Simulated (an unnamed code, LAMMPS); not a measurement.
# Glassy 69SiO2-19Al2O3-6SrO-6Li2O (mol %) (106 atoms): a short ab initio trajectory

How do the atoms of glassy 69SiO2-19Al2O3-6SrO-6Li2O (mol %) (106 atoms) move, and what local order do they keep?

Main program and level: unnamed code; Kohn-Sham DFT, PBE, PAW (set soft_2), plane waves.

### Step 1. Starting point

The cell holds 106 atoms: 22 Si, 12 Al, 2 Sr, 4 Li and 66 O. Cell: a = 11.040 Å, b = 11.040 Å, c = 11.040 Å, α = 90.0°, β = 90.0°, γ = 90.0°. 106 atoms (22 Si, 12 Al, 2 Sr, 4 Li, 66 O) placed at random at 2.72 g/cm³, melted at 4000 K for 10 ps at fixed volume with the Morse and Coulomb pair potential with partial charges (Pedone, Malavasi, Menziani, Cormack and Segre, J. Phys. Chem. B 110, 11780 (2006)). Quenched from 4000 K to 300 K at 50 K/ps and fixed volume, held 5 ps.

What the set-up can't give: The quench rate of 50 K/ps is many orders above laboratory rates, so the cell is likely richer in defects and strain than a real sample. The network of bonds at the start is that of the classical potential that made the cell. Sampling is at Γ alone, for a cell whose shortest periodic width is 11 Å.

### Step 2. The classical run that made the cell

A classical potential supplies the starting structure, since it reaches far longer times than DFT.

This step: classical MD, Morse and Coulomb pair potential with partial charges (Pedone, Malavasi, Menziani, Cormack and Segre, J. Phys. Chem. B 110, 11780 (2006)) (LAMMPS 22 Jul 2025 - Update 4).

in.lmp reads:

```
# melt-quench of Si22Al12Sr2Li4O66
units metal
atom_style charge
boundary p p p
region box block 0 11.0396 0 11.0396 0 11.0396
create_box 5 box
mass 1 28.0850   # Si
mass 2 26.9815   # Al
mass 3 87.6200   # Sr
mass 4 6.9400   # Li
mass 5 15.9990   # O
create_atoms 1 random 22 341389 NULL overlap 1.5 maxtry 2000
create_atoms 2 random 12 341396 NULL overlap 1.5 maxtry 2000
create_atoms 3 random 2 341403 NULL overlap 1.5 maxtry 2000
create_atoms 4 random 4 341410 NULL overlap 1.5 maxtry 2000
create_atoms 5 random 66 341417 NULL overlap 1.5 maxtry 2000
pair_style hybrid/overlay pedone 5.5 coul/long 8.0
pair_coeff * * coul/long
pair_coeff 1 5 pedone 0.340554 2.006700 2.100000 1   # Si-O
pair_coeff 2 5 pedone 0.361581 1.900442 2.164818 0.9   # Al-O
pair_coeff 3 5 pedone 0.019623 1.886000 3.328330 3   # Sr-O
pair_coeff 4 5 pedone 0.001114 3.429506 2.681360 1   # Li-O
pair_coeff 5 5 pedone 0.042395 1.379316 3.618701 22   # O-O
set type 1 charge 2.4
set type 2 charge 1.8
set type 3 charge 1.2
set type 4 charge 0.6
set type 5 charge -1.2
kspace_style pppm 1.0e-4
neigh_modify delay 0 every 1 check yes
thermo_style custom step time temp pe press density
thermo_modify norm yes
timestep 0.002
thermo 100
# [... 15 lines left out ...]
fix md all nvt temp 4000 300 0.2
run 37000 post no
unfix md
thermo 1250
fix md all nvt temp 300 300 0.2
run 2500 post no
unfix md
write_dump all custom glass.dump id type xs ys zs modify sort id
```

The run is started by

```console
lmp -in in.lmp -log none -nocite
```

Numbers of over 12 decimals in the logs are rounded to 6 here.

Output:

```text
LAMMPS (22 Jul 2025 - Update 4)
Created orthogonal box = (0 0 0) to (11.0396 11.0396 11.0396)
Created 22 atoms
Created 12 atoms
Created 2 atoms
Created 4 atoms
Created 66 atoms
PPPM initialization ...
  G vector (1/distance) = 0.38126732
  grid = 12 12 12
  estimated relative force accuracy = 6.3929672e-05
   Step          Time           Temp          PotEng         Press         Density
         0   0              0             -2.6675213      619370.95      2.7159802
        88   0.176          0             -15.229268     -20170.284      2.7159802
Minimization stats:
[... 18 lines left out ...]
[... 1 line left out ...]
   Step          Time           Temp          PotEng         Press         Density
[... 12 lines left out ...]
   Step          Time           Temp          PotEng         Press         Density
     43000   86             293.51443     -15.363221     -12876.964      2.7159802
     43750   87.5           327.63273     -15.365757     -10156.45       2.7159802
     45000   90             316.32245     -15.360909     -8156.0532      2.7159802
     45500   91             323.97142     -15.366036      2113.3899      2.7159802
```

### Step 3. Single point at the start

A single point comes first, to see the forces before anything moves.

input.yaml reads:

```yaml
crystal:
  lattice:
    - [11.0396, 0.0, 0.0]
    - [0.0, 11.0396, 0.0]
    - [0.0, 0.0, 11.0396]
  atoms:
    - { symbol: Si, position: [0.75704, 0.44225, 0.02002] }
    - { symbol: Si, position: [0.03673, 0.95852, 0.60122] }
    - { symbol: Si, position: [0.1407, 0.06301, 0.27371] }
    - { symbol: Si, position: [0.69401, 0.30319, 0.58621] }
    - { symbol: Si, position: [0.01144, 0.67515, 0.29725] }
    - { symbol: Si, position: [0.46463, 0.21833, 0.07035] }
    - { symbol: Si, position: [0.557, 0.90615, 0.44849] }
    - { symbol: Si, position: [0.30646, 0.29592, 0.76067] }
    - { symbol: Si, position: [0.24105, 0.38937, 0.12256] }
    - { symbol: Si, position: [0.36577, 0.05077, 0.89645] }
    - { symbol: Si, position: [0.06358, 0.24292, 0.62936] }
    - { symbol: Si, position: [0.5891, 0.5247, 0.21952] }
    - { symbol: Si, position: [0.15981, 0.5888, 0.5387] }
    - { symbol: Si, position: [0.43641, 0.22575, 0.52939] }
    - { symbol: Si, position: [0.96716, 0.84386, 0.8577] }
    - { symbol: Si, position: [0.22879, 0.53816, 0.89564] }
    - { symbol: Si, position: [0.77428, 0.62962, 0.81902] }
    - { symbol: Si, position: [0.99143, 0.41999, 0.17551] }
    - { symbol: Si, position: [0.53595, 0.90783, 0.72673] }
    - { symbol: Si, position: [0.63672, 0.5794, 0.60225] }
    - { symbol: Si, position: [0.55292, 0.79105, 0.09952] }
    - { symbol: Si, position: [0.65765, 0.23924, 0.86762] }
    - { symbol: Al, position: [0.33165, 0.5244, 0.34375] }
    - { symbol: Al, position: [0.72853, 0.67498, 0.38481] }
    - { symbol: Al, position: [0.39047, 0.73302, 0.56442] }
    - { symbol: Al, position: [0.72292, 0.95091, 0.92339] }
    - { symbol: Al, position: [0.91807, 0.22551, 0.3892] }
    - { symbol: Al, position: [0.32842, 0.81322, 0.25482] }
    - { symbol: Al, position: [0.20948, 0.32469, 0.39248] }
    - { symbol: Al, position: [0.62495, 0.1704, 0.32691] }
    - { symbol: Al, position: [0.99419, 0.4757, 0.76019] }
    - { symbol: Al, position: [0.11497, 0.8574, 0.10255] }
    - { symbol: Al, position: [0.29701, 0.96699, 0.47942] }
    - { symbol: Al, position: [0.31195, 0.78352, 0.95324] }
    - { symbol: Sr, position: [0.97207, 0.17444, 0.94741] }
    - { symbol: Sr, position: [0.85039, 0.93632, 0.31319] }
    - { symbol: Li, position: [0.9196, 0.64059, 0.57069] }
    - { symbol: Li, position: [0.49427, 0.03301, 0.20097] }
    - { symbol: Li, position: [0.78816, 0.8713, 0.63543] }
    - { symbol: Li, position: [0.23615, 0.83246, 0.7385] }
    - { symbol: O, position: [0.87317, 0.69291, 0.32447] }
    - { symbol: O, position: [0.67708, 0.24248, 0.72129] }
    - { symbol: O, position: [0.74878, 0.65199, 0.54131] }
    - { symbol: O, position: [0.99573, 0.32066, 0.73037] }
    - { symbol: O, position: [0.24614, 0.95817, 0.32378] }
    - { symbol: O, position: [0.67812, 0.54167, 0.333] }
    - { symbol: O, position: [0.86734, 0.741, 0.81314] }
    - { symbol: O, position: [0.88031, 0.42355, 0.08173] }
    - { symbol: O, position: [0.77548, 0.15976, 0.33203] }
    - { symbol: O, position: [0.74942, 0.58218, 0.95825] }
    - { symbol: O, position: [0.65032, 0.81819, 0.39574] }
    - { symbol: O, position: [0.20278, 0.18712, 0.30038] }
    - { symbol: O, position: [0.02758, 0.55238, 0.21572] }
    - { symbol: O, position: [0.34622, 0.30061, 0.08814] }
    - { symbol: O, position: [0.42292, 0.85658, 0.46182] }
    - { symbol: O, position: [0.58547, 0.23996, 0.49169] }
    - { symbol: O, position: [0.35927, 0.29562, 0.43885] }
    - { symbol: O, position: [0.57283, 0.02632, 0.36548] }
    - { symbol: O, position: [0.95465, 0.33949, 0.2868] }
    - { symbol: O, position: [0.10018, 0.34553, 0.09434] }
    - { symbol: O, position: [0.92611, 0.89995, 0.53602] }
    - { symbol: O, position: [0.85574, 0.5253, 0.75706] }
    - { symbol: O, position: [0.05607, 0.81003, 0.9635] }
    - { symbol: O, position: [0.0377, 0.89466, 0.73753] }
    - { symbol: O, position: [0.01294, 0.08282, 0.34441] }
    - { symbol: O, position: [0.28793, 0.42676, 0.81027] }
    - { symbol: O, position: [0.22716, 0.42551, 0.26191] }
    - { symbol: O, position: [0.06755, 0.54082, 0.63197] }
    - { symbol: O, position: [0.88682, 0.95053, 0.91372] }
    - { symbol: O, position: [0.38524, 0.09011, 0.52729] }
    - { symbol: O, position: [0.08191, 0.65404, 0.42237] }
    - { symbol: O, position: [0.31783, 0.67943, 0.33148] }
    - { symbol: O, position: [0.64707, 0.61355, 0.74819] }
    - { symbol: O, position: [0.19589, 0.25282, 0.68579] }
    - { symbol: O, position: [0.53217, 0.25718, 0.94384] }
    - { symbol: O, position: [0.47061, 0.85293, 0.21029] }
    - { symbol: O, position: [0.16635, 0.94618, 0.54327] }
    - { symbol: O, position: [0.7391, 0.33864, 0.92487] }
    [... 22 atom lines left out ...]
    - { symbol: O, position: [0.27567, 0.50348, 0.03463] }
    - { symbol: O, position: [0.25354, 0.67284, 0.86993] }
    - { symbol: O, position: [0.66324, 0.87571, 0.05799] }
    - { symbol: O, position: [0.04362, 0.78805, 0.22368] }
    - { symbol: O, position: [0.46108, 0.49147, 0.27369] }
    - { symbol: O, position: [0.02335, 0.10472, 0.62842] }
kpoints:
  mp_grid: { grid: [1, 1, 1] }
hamiltonian:
  xc: pbe
scf:
  occupations: { method: fermi_dirac, width: 0.025 }
output:
  forces: true
```

The run is started by

```console
dft run input.yaml --threads 4 --pin off --max-ram 8192MiB --backend cpu --events-out ev --progress --plain --runs-dir out
```

Output:

```text
Engine: dft, aarch64-unknown-linux-gnu
Pseudopotentials: kind: paw
Pseudopotential: Si, paw, valence charge 4, recommended cutoff 420 eV (normal), Si.paw
Pseudopotential: Al, paw, valence charge 3, recommended cutoff 420 eV (normal), Al.paw
Pseudopotential: Sr, paw, valence charge 10, recommended cutoff 420 eV (normal), Sr.paw
Pseudopotential: Li, paw, valence charge 3, recommended cutoff 420 eV (normal), Li.paw
Pseudopotential: O, paw, valence charge 6, recommended cutoff 420 eV (normal), O.paw
[... 5 lines on functional and potentials left out ...]
Crystal: 106 atoms, lattice volume = 1345.427 Å³
Basis set: ecut = 420 eV, 26193 PW (Γ), exchange–correlation on 150×150×150 points (8 copies of the dense FFT grid, shifted against one another)
Bands: 382, of which v1, the nominal top of the filled ones, is band 276 counted from 1 (275 counted from 0)
Symmetry: 1 space group operations
Space group: P1 (ITA 1), of the structure as read, at distance tolerance 1.1e-4 Å
k-points: 1
[... 11 lines on functional and potentials left out ...]
Initial density: superposition of atomic densities (neutral atoms: chi_scale 0, normalization atom), corrected by the library's trained network
Initial wavefunctions: pseudopotential atomic-orbital guess
Functional: x = pbe(κ = 0.804, μ = 0.219515), c = pbe(β = 0.066725)
SCF iter   1: F=—  HF=-65914.973005 eV  |F-HF|=—  |Δ(HF+E_count)|=         —  Δρ=2.12e-3  dr2=6.53e-2  ethr=1.77e-3  ⟨swp⟩=7.0  Hψ=1878  notcnv=0  defer=59
preconditioner: auto → Resta (q_TF=auto, 2.352 Å⁻¹)  ε∞=3.2  [insulator: Δε(μ)=3.790 eV  Ē_g=15.959 eV  σ=0.025 eV  W_gap=1.00  n_scr=304 (ndim 8)  ℏωp=23.5 eV  f_vac=0.121  D(μ)=0.00/eV (n_scr^D=0)  ε∞_Penn≈3.2]
SCF iter   2: F=—  HF=-65914.994957 eV  |F-HF|=—  |Δ(HF+E_count)|=   2.20e-2  Δρ=1.16e-3  dr2=1.58e-2  ethr=1.18e-5  ⟨swp⟩=2.0  Hψ=654  notcnv=0  defer=97
SCF iter   3: F=—  HF=-65914.998628 eV  |F-HF|=—  |Δ(HF+E_count)|=   3.67e-3  Δρ=4.85e-4  dr2=4.37e-3  ethr=2.85e-6  ⟨swp⟩=2.0  Hψ=493  notcnv=0  defer=35
automatic band count: iteration 3 solves 320 bands in place of 382: the levels show a gap, and the empty bands left out lie too high to hold charge; the band table lists the bands solved (type scf.n_extra_bands for more)
SCF iter   4: F=—  HF=-65914.999451 eV  |F-HF|=—  |Δ(HF+E_count)|=   8.23e-4  Δρ=1.30e-4  dr2=2.73e-4  ethr=7.91e-7  ⟨swp⟩=2.0  Hψ=497  notcnv=0  defer=35
SCF iter   5: F=—  HF=-65914.999513 eV  |F-HF|=—  |Δ(HF+E_count)|=   6.16e-5  Δρ=7.28e-5  dr2=6.79e-5  ethr=4.94e-8  ⟨swp⟩=2.0  Hψ=534  notcnv=0  defer=35
SCF iter   6: F=—  HF=-65914.996588 eV  |F-HF|=—  |Δ(HF+E_count)|=   2.92e-3  Δρ=3.88e-5  dr2=1.70e-5  ethr=1.23e-8  ⟨swp⟩=2.0  Hψ=596  notcnv=0  defer=35
SCF iter   7: F=—  HF=-65914.996589 eV  |F-HF|=—  |Δ(HF+E_count)|=   1.02e-6  Δρ=9.49e-6  dr2=1.26e-6  ethr=3.08e-9  ⟨swp⟩=2.0  Hψ=555  notcnv=0  defer=35
SCF iter   8: F=—  HF=-65914.996591 eV  |F-HF|=—  |Δ(HF+E_count)|=   1.12e-6  Δρ=7.59e-6  dr2=6.25e-7  ethr=2.28e-10  ⟨swp⟩=2.0  Hψ=554  notcnv=0  defer=35
SCF iter   9: F=-65914.996591 eV  HF=-65914.996591 eV  |F-HF|=2.16e-8  |Δ(HF+E_count)|=   3.62e-8  Δρ=1.34e-6  dr2=2.77e-8  ethr=1.81e-11  ⟨swp⟩=3.0  Hψ=1214  notcnv=0
SCF 1 converged in 9 iterations: F = -65914.996591 eV  dr2 = 2.77e-8
  greatest PAW one-centre occupation: 1.000 electrons in one spin orbital (limit 2), on the Li atom at site 37 (counted from 0), in its partial waves of l = 0
SCF converged after 9 iterations
Free energy (F): -65914.996591 eV
Harris-Foulkes:  -65914.996591 eV  (|F-HF|=2.16e-8)
Internal energy: -65914.996591 eV  (E = F + TS)
E sigma→0 (E₀):  -65914.996591 eV
Fermi energy:    5.661203 eV
--- Per-component energies (eV) ---
  E_band       = -2423.159347
  E_kinetic    = 13701.973138
  E_local      = -35497.575887  (includes V_loc(G=0)·N_el)
  E_nonlocal   = 4105.436746
  E_hartree    = 13002.273002
  E_xc         = -7023.652117
  E_vxc        = -8065.949308  (∫ρ·V_xc dr)
  E_paw        = -32869.664507  (= ΣΔE_a)
  E_vpaw       = -2671.751901  (= ΣTr[D̂ρ^β])
  E_aug_tail   = 0.169305  (compensation charges beyond the density's cutoff)
  E_ewald      = -21333.956271
  E_smearing   = -0.000000  (= −TS)
  E_closure    = -0.000000  (closes the sum)
  Σ components = -65914.996591   (vs F -65914.996591, Δ=0.00e0)
--- Forces (eV/Å), atoms counted from 1 ---
  atom   1  Si    -2.12872211     4.50317503    -0.71828417
  atom   2  Si    -0.66900690     1.21673501     0.81457784
  atom   3  Si     0.69529120     0.89473048     3.21582829
  atom   4  Si     1.69909571    -1.97493500    -0.81756697
  atom   5  Si     0.09490629    -3.21897589     0.71113256
  atom   6  Si    -0.99623397    -0.23047035    -2.45158491
  atom   7  Si     1.17559491     3.35599418     0.19814333
  atom   8  Si     0.86821664    -2.70204730     0.34725183
  atom   9  Si    -0.59782329     0.90803789    -1.85343313
  atom  10  Si     1.60129596    -1.16313860    -0.00785199
  atom  11  Si     0.94597864     0.73816653    -0.71185703
  atom  12  Si     0.21613745     2.66635258     0.15535425
  atom  13  Si    -0.57146767     1.94416142    -2.57355604
  atom  14  Si    -0.16621339    -1.27913754     2.05970507
[...]
atom 105  O      0.63412999    -1.57034140    -0.92586451
  atom 106  O     -1.17244959    -1.09370737     0.57416280
  max |Σ_I F_I| component: 1.48e-4 eV/Å
```

Wall time 11 s (4 threads of Arm Neoverse V2, shared host); peak memory 1.8 GiB.

Reading the cycles: dr2 is the Hartree energy of the density residual (eV), the measure of convergence; HF is the Harris–Foulkes estimate of the energy, which meets the free energy F at convergence.

Numbers from this run:

- free energy: -65914.9966 eV
- free energy per atom: -621.8396 eV/atom
- SCF cycles: 9
- r.m.s. force component: 1.297 eV/Å
- longest force: 5.032 eV/Å
- Fermi energy: 5.661 eV

The r.m.s. force component of 1.3 eV/Å sets the starting point.

Length of the force by element:

```csv
element,coordination,atoms,mean length of the force (eV/Å),spread,least,most
Al,all,12,1.85,1.11,0.604,3.84
Li,all,4,0.638,0.486,0.181,1.43
O,all,66,1.87,0.949,0.414,4.76
Si,all,22,2.72,1.05,0.842,5.03
Sr,all,2,0.418,0.0261,0.392,0.444
```

[end of part 1 of 4]

[Logs are printed without paths, hosts, clocks, repeated set-up lines and the standing remarks that a program may print on its own settings, such as how far it seeks lower states.]

[Hosts, paths, dates, database ids (printed as entryN), source tags and the programs' standing remarks are cut or masked in the printed files.]
